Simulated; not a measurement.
# C_As in AlAs (F-43m), charge −1

Wanted: the geometry of C_As at charge −1 in AlAs (F-43m), and the states that it brings. We take a cell of 54 host atoms with 1 As taken out and 1 C put in.

Main program and level: unnamed code; plane-wave PAW DFT, LDA; relaxation and single points of a defect supercell at fixed charge in a uniform background.

## (1) The structure

The cell holds 54 atoms: 27 Al, 26 As and 1 C. Cell: a = 11.941 Å, b = 11.941 Å, c = 11.941 Å, α = 60.0°, β = 60.0°, γ = 60.0°. It derives from AlAs (space group F-43m). Nearest the centre at fractional (0.083, 0.750, 0.750): C18 at 0.00 Å, Al5 at 2.44 Å, Al17 at 2.44 Å, Al35 at 2.44 Å, Al13 at 2.44 Å, As16 at 3.98 Å, As12 at 3.98 Å, As30 at 3.98 Å. The cell carries charge −1.

As a file:

```xyz
54
Lattice="0.0000 8.4435 8.4435 8.4435 0.0000 8.4435 8.4435 8.4435 0.0000" Properties=species:S:1:pos:R:3 pbc="T T T"
Al    0.0000    0.0000    0.0000
As    1.4073    1.4073    1.4073
Al    2.8145    2.8145    0.0000
As    4.2218    4.2218    1.4073
Al    5.6290    5.6290    0.0000
As    7.0363    7.0363    1.4073
Al    2.8145    0.0000    2.8145
As    4.2218    1.4073    4.2218
Al    5.6290    2.8145    2.8145
As    7.0363    4.2218    4.2218
Al    8.4435    5.6290    2.8145
As    9.8508    7.0363    4.2218
Al    5.6290    0.0000    5.6290
As    7.0363    1.4073    7.0363
Al    8.4435    2.8145    5.6290
As    9.8508    4.2218    7.0363
Al   11.2581    5.6290    5.6290
C    12.6653    7.0363    7.0363
Al    0.0000    2.8145    2.8145
As    1.4073    4.2218    4.2218
Al    2.8145    5.6290    2.8145
As    4.2218    7.0363    4.2218
Al    5.6290    8.4435    2.8145
As    7.0363    9.8508    4.2218
Al    2.8145    2.8145    5.6290
As    4.2218    4.2218    7.0363
Al    5.6290    5.6290    5.6290
As    7.0363    7.0363    7.0363
Al    8.4435    8.4435    5.6290
As    9.8508    9.8508    7.0363
Al    5.6290    2.8145    8.4435
As    7.0363    4.2218    9.8508
Al    8.4435    5.6290    8.4435
As    9.8508    7.0363    9.8508
Al   11.2581    8.4435    8.4435
As   12.6653    9.8508    9.8508
Al    0.0000    5.6290    5.6290
As    1.4073    7.0363    7.0363
Al    2.8145    8.4435    5.6290
As    4.2218    9.8508    7.0363
Al    5.6290   11.2581    5.6290
As    7.0363   12.6653    7.0363
Al    2.8145    5.6290    8.4435
As    4.2218    7.0363    9.8508
Al    5.6290    8.4435    8.4435
As    7.0363    9.8508    9.8508
Al    8.4435   11.2581    8.4435
As    9.8508   12.6653    9.8508
Al    5.6290    5.6290   11.2581
As    7.0363    7.0363   12.6653
Al    8.4435    8.4435   11.2581
As    9.8508    9.8508   12.6653
Al   11.2581   11.2581   11.2581
As   12.6653   12.6653   12.6653
```

Screening for the image-charge correction: ε∞ = 9.51, ε0 = 11.54, from a response run on this crystal (DFPT, PBEsol) at that run's own cell.

The cell's shortest repeat is 11.9 Å.

## (2) Relaxing the atoms, LDA

Each atom starts 0.05 Å or so off its site in a random direction: a symmetric start keeps its symmetry, and would miss off-centre moves and Jahn–Teller distortions. Forces are taken at the zone centre alone. The cell holds 1 electron more than the neutral one, with a uniform background that keeps it neutral on the whole.

File qm1.relax_smeared/input.yaml:

```yaml
crystal:
  lattice:
    - [0.0, 2.81451453, 2.81451453]
    - [2.81451453, 0.0, 2.81451453]
    - [2.81451453, 2.81451453, 0.0]
  atoms:
    - { symbol: Al, position: [0.0, 0.0, 0.0] }
    - { symbol: As, position: [0.25, 0.25, 0.25] }
  supercell: [3, 3, 3]
  defects: [{ substitution: { at: 17, symbol: C } }]
total_charge: -1
basis:
  ecutwfc: 420
  xc_grid: 2
hamiltonian:
  xc: lda
kpoints:
  mp_grid: { grid: [1, 1, 1] }
scf:
  occupations: { method: fermi_dirac, width: 0.01 }
  max_iter: 80
output:
  forces: true
  charged_corrections: { epsilon: 9.51, static_epsilon: 11.54 }
relax:
  f_tol: 0.01
  max_steps: 80
  random_displacement: { amplitude: 0.05, seed: 7 }
checkpoint:
  write: "../qm1.relax_smeared.run"
  compress: false
  write_wavefunctions: true
  write_every: 100000
```

The run is started by

```bash
> dft run input.yaml --threads 4 --pin off --max-ram 7536MiB --backend cpu --events-out ev --progress --plain --runs-dir out
```

Numbers of over 12 decimals in the logs are rounded to 6 here.

Output:

```text
[... repeated set-up lines and file paths are left out, and long positions are rounded to six places ...]
Engine: dft, aarch64-unknown-linux-gnu
Pseudopotentials: kind: paw
Pseudopotential: Al, paw, valence charge 3, recommended cutoff 420 eV (normal), Al.paw
Pseudopotential: As, paw, valence charge 15, recommended cutoff 420 eV (normal), As.paw
Pseudopotential: C, paw, valence charge 4, recommended cutoff 420 eV (normal), C.paw
Functional definition: SPW92
  exchange = slater_x
  correlation = pw_c
Crystal: 54 atoms, lattice volume = 1203.938 Å³
Basis set: ecut = 420 eV, 23505 PW (Γ), exchange–correlation on 160×160×160 points (8 copies of the dense FFT grid, shifted against one another)
Bands: 292, of which v1, the nominal top of the filled ones, is band 238 counted from 1 (237 counted from 0)
Symmetry: 1 space group operations
k-points: 1
Non-local potential: Al, projectors of the file, l = 0: 2, l = 1: 2, l = 2: 1
Non-local potential: As, projectors of the file, l = 0: 2, l = 1: 2, l = 2: 3, l = 3: 1
Non-local potential: C, projectors of the file, l = 0: 2, l = 1: 2, l = 2: 1
PAW form: soft (Blöchl's): semilocal exchange-correlation on the pseudo side does not see the compensation charge
PAW frozen core: Al, regenerated for the run's functional, and the local potential with it (the file was generated under x = pbe(κ = 0.804, μ = 0.219515), c = pbe(β = 0.066725))
PAW frozen core: As, regenerated for the run's functional, and the local potential with it (the file was generated under x = pbe(κ = 0.804, μ = 0.219515), c = pbe(β = 0.066725))
PAW frozen core: C, regenerated for the run's functional, and the local potential with it (the file was generated under x = pbe(κ = 0.804, μ = 0.219515), c = pbe(β = 0.066725))
PAW one-centre angular grid: Al, 110 points (default); XC on 64 Gauss nodes
PAW one-centre angular grid: As, 590 points (default); XC on 64 Gauss nodes
PAW one-centre angular grid: C, 110 points (default); XC on 64 Gauss nodes
Initial density: superposition of atomic densities (neutral atoms scaled as one to the charged cell's electrons: chi_scale 0, normalization atom), corrected by the library's trained network
Initial wavefunctions: pseudopotential atomic-orbital guess
Functional: x = slater, c = lda
SCF iter   1: F=—  HF=-138207.220067 eV  |F-HF|=—  |Δ(HF+E_count)|=         —  Δρ=6.50e-3  dr2=8.87e-1  ethr=1.77e-3  ⟨swp⟩=6.0  Hψ=1105  notcnv=0  defer=18
preconditioner: auto → Resta (q_TF=auto, 2.337 Å⁻¹)  ε∞=4.9  [insulator: Δε(μ)=1.383 eV  Ē_g=7.967 eV  σ=0.010 eV  W_gap=1.00  n_scr=258 (ndim 8)  ℏωp=15.7 eV  f_vac=0.004  D(μ)=0.00/eV (n_scr^D=0)  ε∞_Penn≈4.9]
SCF iter   2: F=—  HF=-138207.027542 eV  |F-HF|=—  |Δ(HF+E_count)|=   1.93e-1  Δρ=3.62e-3  dr2=1.39e-1  ethr=1.86e-4  ⟨swp⟩=2.0  Hψ=425  notcnv=0  defer=47
SCF iter   3: F=—  HF=-138206.990805 eV  |F-HF|=—  |Δ(HF+E_count)|=   3.67e-2  Δρ=1.61e-3  dr2=4.99e-2  ethr=2.93e-5  ⟨swp⟩=2.0  Hψ=334  notcnv=0  defer=47
SCF iter   4: F=—  HF=-138206.974910 eV  |F-HF|=—  |Δ(HF+E_count)|=   1.59e-2  Δρ=3.30e-4  dr2=2.19e-3  ethr=1.05e-5  ⟨swp⟩=3.0  Hψ=335  notcnv=0  defer=47
SCF iter   5: F=—  HF=-138206.974720 eV  |F-HF|=—  |Δ(HF+E_count)|=   1.90e-4  Δρ=1.31e-4  dr2=2.73e-4  ethr=4.60e-7  ⟨swp⟩=3.0  Hψ=574  notcnv=0  defer=47
SCF iter   6: F=—  HF=-138206.974653 eV  |F-HF|=—  |Δ(HF+E_count)|=   6.70e-5  Δρ=3.39e-5  dr2=2.13e-5  ethr=5.73e-8  ⟨swp⟩=2.0  Hψ=483  notcnv=0  defer=47
SCF iter   7: F=-138206.974651 eV  HF=-138206.974651 eV  |F-HF|=3.58e-7  |Δ(HF+E_count)|=   2.30e-6  Δρ=1.06e-5  dr2=1.87e-6  ethr=5.25e-10  ⟨swp⟩=3.0  Hψ=1020  notcnv=0
SCF 1 converged in 7 iterations: F = -138206.974651 eV  dr2 = 1.87e-6
  greatest PAW one-centre occupation: 0.999 electrons in one spin orbital (limit 2), on the As atom at site 13 (counted from 0), in its partial waves of l = 2
relax step   1: F+E_penalty+E_count = -138206.97465060 eV  Δ(F+E_penalty+E_count) = +0.000e0 eV  max|allowed force component| = 2.274e0 eV/Å  Δτ_max = 0.0000 Å  (7 SCF iters, dr2 threshold 2.50e-6 eV, accepted)
[... the SCF cycles and remarks between the steps are left out from here to the last step ...]
relax step   2: F+E_penalty+E_count = -138209.57387181 eV  Δ(F+E_penalty+E_count) = -2.599e0 eV  max|allowed force component| = 1.318e0 eV/Å  Δτ_max = 0.1994 Å  (6 SCF iters, dr2 threshold 1.00e-4 eV, accepted)
relax step   3: F+E_penalty+E_count = -138210.64064901 eV  Δ(F+E_penalty+E_count) = -1.067e0 eV  max|allowed force component| = 1.901e-1 eV/Å  Δτ_max = 0.1950 Å  (6 SCF iters, dr2 threshold 1.00e-4 eV, accepted)
relax step   4: F+E_penalty+E_count = -138210.68459118 eV  Δ(F+E_penalty+E_count) = -4.394e-2 eV  max|allowed force component| = 1.026e-1 eV/Å  Δτ_max = 0.0484 Å  (6 SCF iters, dr2 threshold 2.26e-6 eV, accepted)
relax step   5: F+E_penalty+E_count = -138210.69579694 eV  Δ(F+E_penalty+E_count) = -1.121e-2 eV  max|allowed force component| = 2.523e-2 eV/Å  Δτ_max = 0.0156 Å  (6 SCF iters, dr2 threshold 6.59e-7 eV, accepted)
SCF iter   1: F=—  HF=-138210.696345 eV  |F-HF|=—  |Δ(HF+E_count)|=         —  Δρ=1.40e-4  dr2=3.26e-4  ethr=1.21e-6  ⟨swp⟩=4.0  Hψ=589  notcnv=0  defer=47
SCF iter   2: F=—  HF=-138210.696280 eV  |F-HF|=—  |Δ(HF+E_count)|=   6.49e-5  Δρ=6.87e-5  dr2=9.29e-5  ethr=6.84e-8  ⟨swp⟩=2.0  Hψ=416  notcnv=0  defer=47
SCF iter   3: F=—  HF=-138210.696593 eV  |F-HF|=—  |Δ(HF+E_count)|=   3.14e-4  Δρ=2.98e-5  dr2=1.84e-5  ethr=1.95e-8  ⟨swp⟩=2.0  Hψ=327  notcnv=0  defer=47
SCF iter   4: F=—  HF=-138210.696588 eV  |F-HF|=—  |Δ(HF+E_count)|=   5.59e-6  Δρ=5.90e-6  dr2=8.13e-7  ethr=3.87e-9  ⟨swp⟩=2.0  Hψ=345  notcnv=0  defer=47
SCF iter   5: F=-138210.696588 eV  HF=-138210.696588 eV  |F-HF|=2.79e-8  |Δ(HF+E_count)|=   1.39e-7  Δρ=1.60e-6  dr2=5.32e-8  ethr=2.10e-11  ⟨swp⟩=2.0  Hψ=887  notcnv=0
SCF 6 converged in 5 iterations: F = -138210.696588 eV  dr2 = 5.32e-8
relax step   6: F+E_penalty+E_count = -138210.69658757 eV  Δ(F+E_penalty+E_count) = -7.906e-4 eV  max|allowed force component| = 8.582e-4 eV/Å  Δτ_max = 0.0038 Å  (5 SCF iters, accepted)
NSCF: frozen V_eff on 1 k-points
the band table was solved once a step of the walk had ended and its energy, with any forces and stress, was formed, with the checks that follow a solve (1128 applications of the Hamiltonian). They found nothing against the state; [...]
SCF converged after 5 iterations
Free energy (F): -138210.696588 eV
Harris-Foulkes:  -138210.696588 eV  (|F-HF|=2.79e-8)
Internal energy: -138210.696588 eV  (E = F + TS)
E sigma→0 (E₀):  -138210.696588 eV
Fermi energy:    7.031686 eV
--- Per-component energies (eV) ---
  E_band       = -6962.527101
  E_kinetic    = 3465.462887
  E_local      = -55605.065739  (includes V_loc(G=0)·N_el)
  E_nonlocal   = -16972.215730
  E_hartree    = 29668.756188
  E_xc         = -3176.703444
  E_vxc        = -2939.966350  (∫ρ·V_xc dr)
  E_paw        = -57676.450026  (= ΣΔE_a)
  E_vpaw       = 5751.755949  (= ΣTr[D̂ρ^β])
  E_aug_tail   = 0.000119  (compensation charges beyond the density's cutoff)
  E_ewald      = -37970.004003
  E_core_change = 55.523160  (= ΣΔE_core)
  E_smearing   = -0.000000  (= −TS)
  E_closure    = -0.000000  (closes the sum)
  E_deformation_potential = -12.981371  (in the stress; not in F)
  Σ components = -138210.696588   (vs F -138210.696588, Δ=0.00e0)
--- Forces (eV/Å), atoms counted from 1 ---
  atom   1  Al     0.00047640    -0.00005475    -0.00006348
  atom   2  As    -0.00000186     0.00001006     0.00009502
  [... 2 atoms left out ...]
  atom   5  Al     0.00036450    -0.00032031     0.00016879
  [... 6 atoms left out ...]
  atom  12  As     0.00005006     0.00059723    -0.00005034
  atom  13  Al     0.00001392    -0.00004539    -0.00016064
  [... 2 atoms left out ...]
  atom  16  As     0.00007072    -0.00004385     0.00057881
  atom  17  Al    -0.00023905    -0.00036997    -0.00022314
  atom  18  C      0.00006411     0.00019033    -0.00018762
  [... 16 atoms left out ...]
  atom  35  Al    -0.00006023     0.00016935     0.00002147
  [... 6 atoms left out ...]
  atom  42  As    -0.00010728    -0.00001619    -0.00085826
  [... 7 atoms left out ...]
  atom  50  As     0.00000711    -0.00068760     0.00009075
  [... 3 atoms left out ...]
  atom  54  As     0.00075282    -0.00001871    -0.00009225
  max |Σ_I F_I| component: 3.31e-6 eV/Å
--- Charged-cell corrections in eV (Makov–Payne, q = -1.000 e, ε = 11.540) ---
  F (periodic)     = -138210.696588  (uncorrected; the corrections below are reported, never added to it)
  E_corr1          = +0.169390  (monopole, q²α_M/2εL)
  F Makov-Payne    = -138210.527198  (F + E_corr1; no measured alignment; for a localised charge, not one spread in a band: unchecked)
  no potential alignment in this run, which stands beside a crystal: run the host's input off dft write-host-input, and read the two finished runs by dft place-levels (neither reads a slab, a wire or a sheet, whose cell leaves a vacuum)
--- Band table (eV) ---
  k-point 0: bands = ["-28.1793", "-28.1793", "-28.1791", "-28.1791", [... 284 left out ...] "11.2609", "11.2609", "12.0248", "12.0249"]
--- Relaxed structure (6 steps of the walk, 6 accepted, 0 SCFs on fresh bases) ---
  F+E_penalty+E_count = -138210.69658757 eV   max|allowed force component| = 8.582e-4 eV/Å
  atoms:
    - { symbol: Al, position: [0.001482, -0.000998, -0.001430] }
    - { symbol: As, position: [0.082321, 0.083945, 0.083517] }
    [... 2 atoms left out ...]
    - { symbol: Al, position: [0.013390, -0.041854, 0.680885] }
    [... 6 atoms left out ...]
    - { symbol: As, position: [0.081213, 0.425072, 0.748714] }
    - { symbol: Al, position: [0.013388, 0.681315, -0.042284] }
    [... 2 atoms left out ...]
    - { symbol: As, position: [0.081210, 0.749143, 0.424639] }
    - { symbol: Al, position: [0.013392, 0.681316, 0.680886] }
    - { symbol: C, position: [0.082598, 0.750526, 0.750092] }
    [... 16 atoms left out ...]
    - { symbol: Al, position: [0.290220, 0.681322, 0.680884] }
    [... 6 atoms left out ...]
    - { symbol: As, position: [0.757144, 0.078744, 0.748716] }
    [... 7 atoms left out ...]
    - { symbol: As, position: [0.757141, 0.749139, 0.078312] }
    [... 3 atoms left out ...]
    - { symbol: As, position: [0.757146, 0.749146, 0.748711] }
```

Run time: 32 s. Hardware: 4 threads of Arm Neoverse V2, shared host; peak memory 1.3 GiB; 2 min of CPU time.

The steps of the relaxation:

```
step  energy less that of the first step (eV)  largest force component (eV/Å)
   1                                   0.0000                          2.2741
   2                                  -2.5992                          1.3178
   3                                  -3.6660                          0.1901
   4                                  -3.7099                          0.1026
   5                                  -3.7211                          0.0252
   6                                  -3.7219                          0.0009
```

The atoms that moved most (Å, from the sites as typed, ahead of the random displacement, the mean shift of all atoms taken out):

```
atom      dx      dy      dz  length
Al17   0.239   0.239   0.239   0.413
 Al5  -0.239   0.239  -0.239   0.413
Al13  -0.239  -0.239   0.239   0.413
Al35   0.239  -0.239  -0.238   0.413
As54  -0.023   0.055   0.055   0.081
As14  -0.055  -0.055  -0.023   0.081
As30   0.055  -0.055   0.023   0.081
As42  -0.055   0.055   0.023   0.081
```

The largest force component ends at 0.0009 eV/Å, within the tolerance of 0.01 eV/Å. The energy fell by 3.72 eV, counted from the randomly displaced start.

Neighbours of C18 at the end:

```
atom  distance (Å)
 Al5         2.024
Al17         2.024
Al35         2.024
Al13         2.024
As14         3.903
As34         3.903
As30         3.903
 As4         3.903
As54         3.903
 As6         3.903
As12         3.903
As42         3.903
As16         3.903
As36         3.903
 As8         3.903
As50         3.903
```

(Continued in part 2 of 2.)

[Logs are printed without paths, hosts, clocks, repeated set-up lines and the standing remarks that a program may print on its own settings, such as how far it seeks lower states.]

[Hosts, paths, dates, database ids (printed as entryN), source tags and the programs' standing remarks are cut or masked in the printed files.]

[A defect's name tells the site on which it was built; relaxed atoms can leave that site.]

[For some hosts the program warned that the k-mesh of the response run may be too coarse for force constants and the static dielectric constant; such warnings are not shown here.]
